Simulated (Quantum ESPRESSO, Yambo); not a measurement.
# Beyond one shot: Cu2O (Cuprite), part 2 of 2

Aim: iterate the self-energy on Cu2O (Cuprite) and follow the gap from cycle to cycle.

Quantum ESPRESSO 7.5 and Yambo 5.3.0; LDA and many-body steps on it, plane waves. Known limits of the many-body steps: not at the basis limit; d shell near the gap, gap tends to lie low; coarse k mesh.

So far. Step 4 (G0W0): The gap on the mesh goes from 0.51 eV to 1.33 eV, a correction of +0.82 eV. Step 5 (evGW0, cycle 1): Against G0W0 in Yambo (4×4×4 mesh, 125 bands, screening to 95.2 eV, Godby-Needs plasmon pole), the gap moves by +0.108 eV.

The database entry behind the starting cell differs from later determinations by our own check (0.1 to 0.3 % short, probably kX units), so it need not match the best structure at ambient conditions.

In doubt: a PseudoDojo file used here is known to give poor structures and forces, which bears on pressures, cells, forces and phonons.

### 6. evGW0, cycle 2

Level of this step: evGW0 on LDA, plane waves, norm-conserving pseudopotentials (Yambo).

The corrected levels of the last cycle go back in.

The input, gw3.in:

```
HF_and_locXC
gw0
dyson
ppa
em1d
rim_cut
RandQpts= 1000000
RandGvec= 1 RL
EXXRLvcs= 76 Ry
VXCRLvcs= 304 Ry
Chimod= "HARTREE"
% BndsRnXp
 1 | 125 |
%
NGsBlkXp= 7 Ry
% LongDrXp
 1 | 1 | 1 |
%
% GbndRnge
 1 | 125 |
%
DysSolver= "n"
ExtendOut
PPAPntXp= 27.21138 eV
% QPkrange
 1 | 10 | 35 | 52 |
%
GfnQPdb= "E < ./gw2_fix/ndb.QP"
```

Launch:

```sh
$ OMP_NUM_THREADS=1 mpirun -n 4 yambo -F gw3.in -J gw3,gw1_W -C gw3 > gw3.log
```

Output:

```text
 Yambo, version 5.3.0

 [02] CORE Variables Setup
 =========================

  [... cell, symmetries and grids as in the set-up ...]

  [02.05] Energies & Occupations
  ==============================

  [X] === General ===
  [X] Electronic Temperature                        :  0.000000  0.000000 [eV K]
  [X] Bosonic    Temperature                        :  0.000000  0.000000 [eV K]
  [X] Finite Temperature mode                       : no
  [X] El. density                                   :  0.11383E+25 [cm-3]
[...]
Sc bands terminator                              : no
   Sx RL components                                 :   5887

   QP @ state[ 1 ] K range                          :   1  10
   QP @ state[ 1 ] b range                          :   35   52
   GF energies kind                                 : Slater exchange(X)+Perdew & Wang(C)+ E < ./gw1/ndb.QP + @E Fit+ E < ./gw2_fix/ndb.QP + @E Fit
   GF WF`s kind                                     : Slater exchange(X)+Perdew & Wang(C)
   Xs energies kind                                 : Slater exchange(X)+Perdew & Wang(C)
   Xs WF`s kind                                     : Slater exchange(X)+Perdew & Wang(C)

 [13] Game Over & Game summary
```

Numbers from this step:

```
quasiparticle gap on the mesh                         : 1.456 eV
gap of the density functional on the mesh             : 0.5079 eV
k of the valence top                                  : 0, 0, 0
k of the conduction bottom                            : 0, 0, 0
least direct quasiparticle gap on the computed points : 1.456 eV
```

Against the cycle before, the gap moves by +0.016 eV.

The program's own table gives 1.684 eV, which is too large where the input levels are shifted: this version takes Σc at the unshifted level E₀, yet steps from the shifted one. The value above is the Newton step from E₀, E₀ + Z(Σc + Σx − Vxc), rebuilt from the printed columns.

### 7. evGW0, cycle 3

gw4.in, as its differences from gw3.in of step 6:

```diff
@@ -27,2 +27,2 @@
 %
-GfnQPdb= "E < ./gw2_fix/ndb.QP"
+GfnQPdb= "E < ./gw3_fix/ndb.QP"
```

Launch:

```sh
$ OMP_NUM_THREADS=1 mpirun -n 4 yambo -F gw4.in -J gw4,gw1_W -C gw4 > gw4.log
```

Output:

```text
 Yambo, version 5.3.0

 [02] CORE Variables Setup
 =========================

  [... cell, symmetries and grids as in the set-up ...]

  [02.05] Energies & Occupations
  ==============================

  [X] === General ===
  [X] Electronic Temperature                        :  0.000000  0.000000 [eV K]
  [X] Bosonic    Temperature                        :  0.000000  0.000000 [eV K]
  [X] Finite Temperature mode                       : no
  [X] El. density                                   :  0.11383E+25 [cm-3]
[...]
Sc bands terminator                              : no
   Sx RL components                                 :   5887

   QP @ state[ 1 ] K range                          :   1  10
   QP @ state[ 1 ] b range                          :   35   52
   GF energies kind                                 : Slater exchange(X)+Perdew & Wang(C)+ E < ./gw1/ndb.QP + @E Fit+ E < ./gw2_fix/ndb.QP + @E Fit+ E < .
   GF WF`s kind                                     : Slater exchange(X)+Perdew & Wang(C)
   Xs energies kind                                 : Slater exchange(X)+Perdew & Wang(C)
   Xs WF`s kind                                     : Slater exchange(X)+Perdew & Wang(C)

 [13] Game Over & Game summary
```

This step gave:

```
quasiparticle gap on the mesh                         : 1.459 eV
gap of the density functional on the mesh             : 0.5079 eV
k of the valence top                                  : 0, 0, 0
k of the conduction bottom                            : 0, 0, 0
least direct quasiparticle gap on the computed points : 1.459 eV
```

Against the cycle before, the gap moves by +0.003 eV.

The program's own table gives 1.691 eV, which is too large where the input levels are shifted: this version takes Σc at the unshifted level E₀, yet steps from the shifted one. The value above is the Newton step from E₀, E₀ + Z(Σc + Σx − Vxc), rebuilt from the printed columns.

### 8. evGW, cycle 1

This step: evGW on LDA, plane waves, norm-conserving pseudopotentials.

gw5.in, as its differences from gw4.in of step 7:

```diff
@@ -27,2 +27,3 @@
 %
-GfnQPdb= "E < ./gw3_fix/ndb.QP"
+GfnQPdb= "E < ./gw1/ndb.QP"
+XfnQPdb= "E < ./gw1/ndb.QP"
```

Launch:

```sh
$ OMP_NUM_THREADS=1 mpirun -n 4 yambo -F gw5.in -J gw5 -C gw5 > gw5.log
```

Output:

```text
 Yambo, version 5.3.0

 [02] CORE Variables Setup
 =========================

  [... cell, symmetries and grids as in the set-up ...]

  [02.05] Energies & Occupations
  ==============================

  [X] === General ===
  [X] Electronic Temperature                        :  0.000000  0.000000 [eV K]
  [X] Bosonic    Temperature                        :  0.000000  0.000000 [eV K]
  [X] Finite Temperature mode                       : no
  [X] El. density                                   :  0.11383E+25 [cm-3]
[...]
Sc bands terminator                              : no
   Sx RL components                                 :   5887

   QP @ state[ 1 ] K range                          :   1  10
   QP @ state[ 1 ] b range                          :   35   52
   GF energies kind                                 : Slater exchange(X)+Perdew & Wang(C)+ E < ./gw1/ndb.QP + @E Fit
   GF WF`s kind                                     : Slater exchange(X)+Perdew & Wang(C)
   Xs energies kind                                 : Slater exchange(X)+Perdew & Wang(C)
   Xs WF`s kind                                     : Slater exchange(X)+Perdew & Wang(C)

 [15] Game Over & Game summary
```

Numbers from this step:

- quasiparticle gap on the mesh: 1.597 eV
- gap of the density functional on the mesh: 0.5079 eV
- k of the valence top: 0, 0, 0
- k of the conduction bottom: 0, 0, 0
- least direct quasiparticle gap on the computed points: 1.597 eV

Against G0W0 in Yambo (4×4×4 mesh, 125 bands, screening to 95.2 eV, Godby-Needs plasmon pole), the gap moves by +0.265 eV.

The program's own table gives 1.788 eV, which is too large where the input levels are shifted: this version takes Σc at the unshifted level E₀, yet steps from the shifted one. The value above is the Newton step from E₀, E₀ + Z(Σc + Σx − Vxc), rebuilt from the printed columns.

### 9. evGW, cycle 2

gw6.in, as its differences from gw5.in of step 8:

```diff
@@ -27,3 +27,3 @@
 %
-GfnQPdb= "E < ./gw1/ndb.QP"
-XfnQPdb= "E < ./gw1/ndb.QP"
+GfnQPdb= "E < ./gw5_fix/ndb.QP"
+XfnQPdb= "E < ./gw5_fix/ndb.QP"
```

Launch:

```sh
$ OMP_NUM_THREADS=1 mpirun -n 4 yambo -F gw6.in -J gw6 -C gw6 > gw6.log
```

Output:

```text
 Yambo, version 5.3.0

 [02] CORE Variables Setup
 =========================

  [... cell, symmetries and grids as in the set-up ...]

  [02.05] Energies & Occupations
  ==============================

  [X] === General ===
  [X] Electronic Temperature                        :  0.000000  0.000000 [eV K]
  [X] Bosonic    Temperature                        :  0.000000  0.000000 [eV K]
  [X] Finite Temperature mode                       : no
  [X] El. density                                   :  0.11383E+25 [cm-3]
[...]
Sc bands terminator                              : no
   Sx RL components                                 :   5887

   QP @ state[ 1 ] K range                          :   1  10
   QP @ state[ 1 ] b range                          :   35   52
   GF energies kind                                 : Slater exchange(X)+Perdew & Wang(C)+ E < ./gw1/ndb.QP + @E Fit+ E < ./gw5_fix/ndb.QP + @E Fit
   GF WF`s kind                                     : Slater exchange(X)+Perdew & Wang(C)
   Xs energies kind                                 : Slater exchange(X)+Perdew & Wang(C)
   Xs WF`s kind                                     : Slater exchange(X)+Perdew & Wang(C)

 [15] Game Over & Game summary
```

Numbers from this step:

| Item | Value |
| --- | --- |
| quasiparticle gap on the mesh | 1.707 eV |
| gap of the density functional on the mesh | 0.5079 eV |
| k of the valence top | 0, 0, 0 |
| k of the conduction bottom | 0, 0, 0 |
| least direct quasiparticle gap on the computed points | 1.707 eV |

Against the cycle before, the gap moves by +0.110 eV.

The program's own table gives 1.950 eV, which is too large where the input levels are shifted: this version takes Σc at the unshifted level E₀, yet steps from the shifted one. The value above is the Newton step from E₀, E₀ + Z(Σc + Σx − Vxc), rebuilt from the printed columns.

### 10. evGW, cycle 3

gw7.in, as its differences from gw6.in of step 9:

```diff
@@ -27,3 +27,3 @@
 %
-GfnQPdb= "E < ./gw5_fix/ndb.QP"
-XfnQPdb= "E < ./gw5_fix/ndb.QP"
+GfnQPdb= "E < ./gw6_fix/ndb.QP"
+XfnQPdb= "E < ./gw6_fix/ndb.QP"
```

Launch:

```sh
$ OMP_NUM_THREADS=1 mpirun -n 4 yambo -F gw7.in -J gw7 -C gw7 > gw7.log
```

Output:

```text
 Yambo, version 5.3.0

 [02] CORE Variables Setup
 =========================

  [... cell, symmetries and grids as in the set-up ...]

  [02.05] Energies & Occupations
  ==============================

  [X] === General ===
  [X] Electronic Temperature                        :  0.000000  0.000000 [eV K]
  [X] Bosonic    Temperature                        :  0.000000  0.000000 [eV K]
  [X] Finite Temperature mode                       : no
  [X] El. density                                   :  0.11383E+25 [cm-3]
[...]
Sc bands terminator                              : no
   Sx RL components                                 :   5887

   QP @ state[ 1 ] K range                          :   1  10
   QP @ state[ 1 ] b range                          :   35   52
   GF energies kind                                 : Slater exchange(X)+Perdew & Wang(C)+ E < ./gw1/ndb.QP + @E Fit+ E < ./gw5_fix/ndb.QP + @E Fit+ E < .
   GF WF`s kind                                     : Slater exchange(X)+Perdew & Wang(C)
   Xs energies kind                                 : Slater exchange(X)+Perdew & Wang(C)
   Xs WF`s kind                                     : Slater exchange(X)+Perdew & Wang(C)

 [15] Game Over & Game summary
```

Numbers from this step:

```yaml
quasiparticle_gap_on_the_mesh: 1.755 eV
gap_of_the_density_functional_on_the_mesh: 0.5079 eV
k_of_the_valence_top: 0, 0, 0
k_of_the_conduction_bottom: 0, 0, 0
least_direct_quasiparticle_gap_on_the_computed_points: 1.755 eV
```

Against the cycle before, the gap moves by +0.048 eV.

The program's own table gives 2.018 eV, which is too large where the input levels are shifted: this version takes Σc at the unshifted level E₀, yet steps from the shifted one. The value above is the Newton step from E₀, E₀ + Z(Σc + Σx − Vxc), rebuilt from the printed columns.

### 11. evGW, cycle 4

gw8.in, as its differences from gw7.in of step 10:

```diff
@@ -27,3 +27,3 @@
 %
-GfnQPdb= "E < ./gw6_fix/ndb.QP"
-XfnQPdb= "E < ./gw6_fix/ndb.QP"
+GfnQPdb= "E < ./gw7_fix/ndb.QP"
+XfnQPdb= "E < ./gw7_fix/ndb.QP"
```

Launch:

```sh
$ OMP_NUM_THREADS=1 mpirun -n 4 yambo -F gw8.in -J gw8 -C gw8 > gw8.log
```

Output:

```text
 Yambo, version 5.3.0

 [02] CORE Variables Setup
 =========================

  [... cell, symmetries and grids as in the set-up ...]

  [02.05] Energies & Occupations
  ==============================

  [X] === General ===
  [X] Electronic Temperature                        :  0.000000  0.000000 [eV K]
  [X] Bosonic    Temperature                        :  0.000000  0.000000 [eV K]
  [X] Finite Temperature mode                       : no
  [X] El. density                                   :  0.11383E+25 [cm-3]
[...]
Sc bands terminator                              : no
   Sx RL components                                 :   5887

   QP @ state[ 1 ] K range                          :   1  10
   QP @ state[ 1 ] b range                          :   35   52
   GF energies kind                                 : Slater exchange(X)+Perdew & Wang(C)+ E < ./gw1/ndb.QP + @E Fit+ E < ./gw5_fix/ndb.QP + @E Fit+ E < .
   GF WF`s kind                                     : Slater exchange(X)+Perdew & Wang(C)
   Xs energies kind                                 : Slater exchange(X)+Perdew & Wang(C)
   Xs WF`s kind                                     : Slater exchange(X)+Perdew & Wang(C)

 [15] Game Over & Game summary
```

Numbers from this step:

```
quasiparticle gap on the mesh                         : 1.778 eV
gap of the density functional on the mesh             : 0.5079 eV
k of the valence top                                  : 0, 0, 0
k of the conduction bottom                            : 0, 0, 0
least direct quasiparticle gap on the computed points : 1.778 eV
```

Against the cycle before, the gap moves by +0.022 eV.

The program's own table gives 2.048 eV, which is too large where the input levels are shifted: this version takes Σc at the unshifted level E₀, yet steps from the shifted one. The value above is the Newton step from E₀, E₀ + Z(Σc + Σx − Vxc), rebuilt from the printed columns.

### 12. evGW, cycle 5

gw9.in, as its differences from gw8.in of step 11:

```diff
@@ -27,3 +27,3 @@
 %
-GfnQPdb= "E < ./gw7_fix/ndb.QP"
-XfnQPdb= "E < ./gw7_fix/ndb.QP"
+GfnQPdb= "E < ./gw8_fix/ndb.QP"
+XfnQPdb= "E < ./gw8_fix/ndb.QP"
```

Launch:

```sh
$ OMP_NUM_THREADS=1 mpirun -n 4 yambo -F gw9.in -J gw9 -C gw9 > gw9.log
```

Output:

```text
 Yambo, version 5.3.0

 [02] CORE Variables Setup
 =========================

  [... cell, symmetries and grids as in the set-up ...]

  [02.05] Energies & Occupations
  ==============================

  [X] === General ===
  [X] Electronic Temperature                        :  0.000000  0.000000 [eV K]
  [X] Bosonic    Temperature                        :  0.000000  0.000000 [eV K]
  [X] Finite Temperature mode                       : no
  [X] El. density                                   :  0.11383E+25 [cm-3]
[...]
Sc bands terminator                              : no
   Sx RL components                                 :   5887

   QP @ state[ 1 ] K range                          :   1  10
   QP @ state[ 1 ] b range                          :   35   52
   GF energies kind                                 : Slater exchange(X)+Perdew & Wang(C)+ E < ./gw1/ndb.QP + @E Fit+ E < ./gw5_fix/ndb.QP + @E Fit+ E < .
   GF WF`s kind                                     : Slater exchange(X)+Perdew & Wang(C)
   Xs energies kind                                 : Slater exchange(X)+Perdew & Wang(C)
   Xs WF`s kind                                     : Slater exchange(X)+Perdew & Wang(C)

 [15] Game Over & Game summary
```

Numbers from this step:

```yaml
quasiparticle_gap_on_the_mesh: 1.787 eV
gap_of_the_density_functional_on_the_mesh: 0.5079 eV
k_of_the_valence_top: 0, 0, 0
k_of_the_conduction_bottom: 0, 0, 0
least_direct_quasiparticle_gap_on_the_computed_points: 1.787 eV
```

Against the cycle before, the gap moves by +0.010 eV.

The program's own table gives 2.061 eV, which is too large where the input levels are shifted: this version takes Σc at the unshifted level E₀, yet steps from the shifted one. The value above is the Newton step from E₀, E₀ + Z(Σc + Σx − Vxc), rebuilt from the printed columns.

### 13. The runs together

```tsv
run	mesh	bands	screening cutoff (eV)	DFT gap (eV)	gap on the mesh (eV)	direct (eV)
G0W0	4×4×4	125	95.2	0.508	1.332	1.332
evGW0, cycle 1	4×4×4	125	95.2	0.508	1.440	1.440
evGW0, cycle 2	4×4×4	125	95.2	0.508	1.456	1.456
evGW0, cycle 3	4×4×4	125	95.2	0.508	1.459	1.459
evGW, cycle 1	4×4×4	125	95.2	0.508	1.597	1.597
evGW, cycle 2	4×4×4	125	95.2	0.508	1.707	1.707
evGW, cycle 3	4×4×4	125	95.2	0.508	1.755	1.755
evGW, cycle 4	4×4×4	125	95.2	0.508	1.778	1.778
evGW, cycle 5	4×4×4	125	95.2	0.508	1.787	1.787
```

### 14. What came out

* G0W0: 1.332 eV
* evGW0, cycle 1: 1.440 eV
* evGW0, cycle 2: 1.456 eV
* evGW0, cycle 3: 1.459 eV
* evGW, cycle 1: 1.597 eV
* evGW, cycle 2: 1.707 eV
* evGW, cycle 3: 1.755 eV
* evGW, cycle 4: 1.778 eV
* evGW, cycle 5: 1.787 eV
* known limits: not at the basis limit; d shell near the gap, gap tends to lie low; coarse k mesh

What this shows: evGW0 ends at 1.46 eV, +0.13 eV from G0W0, after 3 cycles; the last moved the gap by 0.003 eV. evGW ends at 1.79 eV, +0.46 eV from G0W0, after 5 cycles; the last moved the gap by 0.010 eV. Bands and cutoff are finite, so the gap is not at the basis limit. The miss can reach some tenths of an eV and take either sign; the mesh is an error of its own. The 4×4×4 mesh is coarse for this cell, which bears on the long-range parts of exchange and screening. A d shell, filled or nearly so, lies near the gap. One-shot GW converges very slowly in bands there, not always from below, and on a semilocal start the gap tends to come out low; starts rich in exact exchange can overshoot instead.

[Paths, hosts, dates, memory and timing lines, banners, echoed tables and standing remarks are left out of the program output.]

[Logs are printed without paths, hosts, clocks, repeated set-up lines and the standing remarks that a program may print on its own settings, such as how far it seeks lower states.]

[Runs of the session that timed out or met a known fault of the program may be left out.]

[Hosts, paths, dates, database ids (printed as entryN), source tags and the programs' standing remarks are cut or masked in the printed files.]
